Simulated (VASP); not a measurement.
# Levels of silicon at Γ from an sp³ nearest-neighbour tight-binding model

## Problem

Crystalline silicon in the diamond structure has an indirect gap, with its conduction minimum near X. The levels at Γ therefore do not give the gap. They set the width of the valence band and the energies of direct transitions at the zone centre, and a tight-binding model meant for optical or device work has to place them in the right order.

The model has one s and three p orbitals on each of the two atoms in the cell, with hopping between nearest neighbours only. The term values are those of the free atom. The s-s hopping comes from the free-electron limit, and the p-p coupling is carried over from diamond (C) by a d⁻² law. The superscripts a and c in the table mark the two atoms.

| quantity | symbol | value | unit | origin |
| --- | --- | --- | --- | --- |
| bond length | d | 2.357 | Å | from the cell |
| s level of Si | ε_s^a | −0.3981 | Ha | tabulated LDA level of the free atom (pymatgen's element data) |
| p level of Si | ε_p^a | −0.1533 | Ha | tabulated LDA level of the free atom (pymatgen's element data) |
| s level of Si | ε_s^c | −0.3981 | Ha | tabulated LDA level of the free atom (pymatgen's element data) |
| p level of Si | ε_p^c | −0.1533 | Ha | tabulated LDA level of the free atom (pymatgen's element data) |
| bond length of C | d_0 | 1.544 | Å | from the cell |
| separation of the threefold conduction and valence levels at Γ in C | 2E_xx^0 | 5.590 | eV | computed [1] |

[1] Computed: VASP 6.6.1, plane waves and PAW, Kohn-Sham DFT, PBE.

Constants: ħ^2/2m_0 = 3.81 eV Å²; E_h = 27.211 eV.

1. Find the form of the levels at Γ.
2. Fix the s-s hopping from the empty lattice and find the separation of the two s-like levels.
3. Find the separation of the two p-like levels.
4. Place the two pairs relative to each other. How wide is the valence band, and which conduction level is lowest at Γ?
5. Compare the width with that of a free-electron gas of the same density, and judge the model.

## Two pairs of levels at Γ

The starting point is the one-electron Hamiltonian in Bloch sums of the orbitals on each sublattice, taken as orthogonal. At Γ all four neighbours enter with the same phase. The s-p terms are proportional to the direction cosines of the bonds, which add to zero over a tetrahedron, so s and p decouple.

The two s sums are coupled by 4V_ss. For each p direction the squared cosine is 1/3 on every bond, which gives the coupling

E_xx = (4/3)V_ppσ + (8/3)V_ppπ

Each two-by-two matrix has the levels

E = mean ± √(half difference² + coupling²)

The two atoms are alike, so the half differences vanish and every state is shared equally between them:

Γ₁, Γ₂′: ε_s ∓ 4|V_ss|

Γ₂₅′, Γ₁₅: ε_p ∓ E_xx

Γ₁ is the bottom of the valence band and Γ₂₅′ its top. Γ₂′ and Γ₁₅ are the antibonding conduction levels.

## The s-s hopping from the empty lattice

With no crystal potential, Γ₁ is the plane wave of zero wave vector, and Γ₂′ belongs to the eight ⟨111⟩ waves. With a = 4d/√3 their distance is

(ħ²/2m₀) · 3(2π/a)² = 9π²ħ²/(8m₀d²)

Setting this equal to 8|V_ss| gives

|V_ss| = (9π²/64) ħ²/(m₀d²)

For silicon, with ħ²/m₀ = 2 × 3.81 eV Å²,

4|V_ss| = 4 × (9π²/64) × 2 × 3.81 eV Å² / (2.357 Å)² = 7.615 eV

Γ₂′ − Γ₁ = 2 × 7.615 eV = 15.23 eV

## The p-p coupling from diamond

The d⁻² law is derived for the s-s hopping. For the p-p coupling it is an assumption, and the empty lattice lends it no support: Γ₂₅′ and Γ₁₅ both belong to the same eight ⟨111⟩ waves, so their separation there is zero. It arises entirely from the crystal potential.

E_xx = (5.590 eV / 2) × (1.544/2.357)² = 1.199 eV

Γ₁₅ − Γ₂₅′ = 2 × 1.199 eV = 2.398 eV

## Valence width and order of the conduction levels

The free-atom terms set the distance between the centres of the two pairs:

ε_p − ε_s = (−0.1533 + 0.3981) × 27.211 eV = 6.661 eV

The valence width runs from Γ₁ to Γ₂₅′:

W = (ε_p − ε_s) − E_xx + 4|V_ss| = 6.661 − 1.199 + 7.615 = 13.08 eV

The s-like conduction level then lies above the valence top by

E₀ = 15.23 − 13.08 = 2.150 eV

The p-like conduction level is at 2.398 eV, so the model makes Γ₂′ the lowest conduction level at Γ, by 0.248 eV.

## The free-electron width

The cubic edge is a = 4 × 2.357 Å/√3 = 5.443 Å, and the primitive cell has the volume a³/4 = 40.32 Å³. Eight valence electrons in it fill a Fermi sphere up to

E_F = 3.81 eV Å² × (3π² × 8/40.32 Å³)^(2/3) = 12.40 eV

## Comparison with the Kohn-Sham levels

The reference is a plane-wave density-functional calculation with the PBE functional, not a measurement.

| quantity | estimate | reference | unit | estimate less reference |
| --- | --- | --- | --- | --- |
| separation of the s-like levels, against the Kohn-Sham bands | 15.23 | 15.19 (a) | eV | +0.040 (+0.3 %) |
| separation of the p-like levels | 2.398 | 2.560 (a) | eV | −0.16 (−6.3 %) |
| valence width, tight binding | 13.08 | 11.91 (a) | eV | +1.2 (+9.8 %) |
| valence width, free electrons | 12.40 | 11.91 (a) | eV | +0.49 (+4.1 %) |
| s-like conduction level | 2.150 | 3.280 (a) | eV | −1.13 |

(a) Full calculation, as in [1].

The model gets the order of the conduction levels wrong. In the reference Γ₁₅ is lowest, and Γ₂′ lies about 0.72 eV above it.

The s-like separation agrees to 0.3 %, but this owes something to cancellation. The crystal potential pushes the lowest level down by mixing higher plane waves into it. The empty-lattice separation survives only if Γ₂′ moves down by nearly the same amount, and nothing in the matching ensures that.

The p-like separation is 6.3 % too small. The diamond value comes from the same kind of calculation as the reference, so this tests the scaling law alone: from diamond to silicon the separation falls somewhat more slowly than d⁻².

The errors in W and E₀ are essentially one error seen twice. Half the error of the s separation adds 0.02 eV to the width, and half that of the p separation adds 0.08 eV. The remaining 1.1 eV or so must lie in the distance between the s and p centres, which the free-atom terms make too large.

Two omissions act in the direction needed. At Γ, symmetry lets the empty d orbitals of silicon mix with the p-like levels but not with Γ₁ or Γ₂′, and since they lie higher they push the p-like levels down. Overlap between orbitals raises an antibonding level more than it lowers its bonding partner, which lifts the centre of the strongly split s pair more than that of the p pair. An excited s orbital, also left out, would act the other way, by pushing the s-like levels down. These arguments give the signs of the shifts, not their sizes. The missing relativistic lowering of the atomic s level is no explanation, since including it would widen the distance further.

The free-electron width comes closer than the tight-binding one, but it is not a level at Γ. In the empty lattice the states that become the valence top lie 15.23 eV above the bottom, and the potential has to bring them more than 3 eV closer to it.

Semilocal Kohn-Sham conduction levels lie too low against experiment. Both conduction levels of the model are lower still, so they miss the real crystal by more than the table shows. Away from Γ, a nearest-neighbour sp³ basis also describes the conduction minimum near X poorly.

## The limiting input

The accuracy is limited by ε_p − ε_s. The width rises one for one with it, and E₀ falls one for one. A term distance larger by a tenth widens the valence band by about 5 % but lowers E₀ by nearly a third, because E₀ is a small difference of two large energies. A tenth less would already put Γ₂′ above Γ₁₅, so the order of the conduction levels is beyond what free-atom terms can settle for silicon. Per cent for per cent the bond length has even more effect, since one per cent more lowers both separations by two per cent. It limits the result less only because it is known far more exactly than the term distance in the crystal.

Measured cost of this study's runs, whether or not they are used above (VASP, SCF and bands, PBE, 2 atoms), on shared hosts:

| formula | k-mesh | cutoff | hardware | wall time |
| --- | --- | --- | --- | --- |
| C | 7×7×7 | 520 eV | 4 MPI ranks of AMD EPYC 7R43 (Zen 3) | 12 s |
| Si | 6×6×6 | 300 eV | 4 MPI ranks of Intel Xeon 6975P-C (Granite Rapids) | 2.8 s |

[Starting structures of one or more of these runs were taken from the Crystallography Open Database and the Materials Project.]
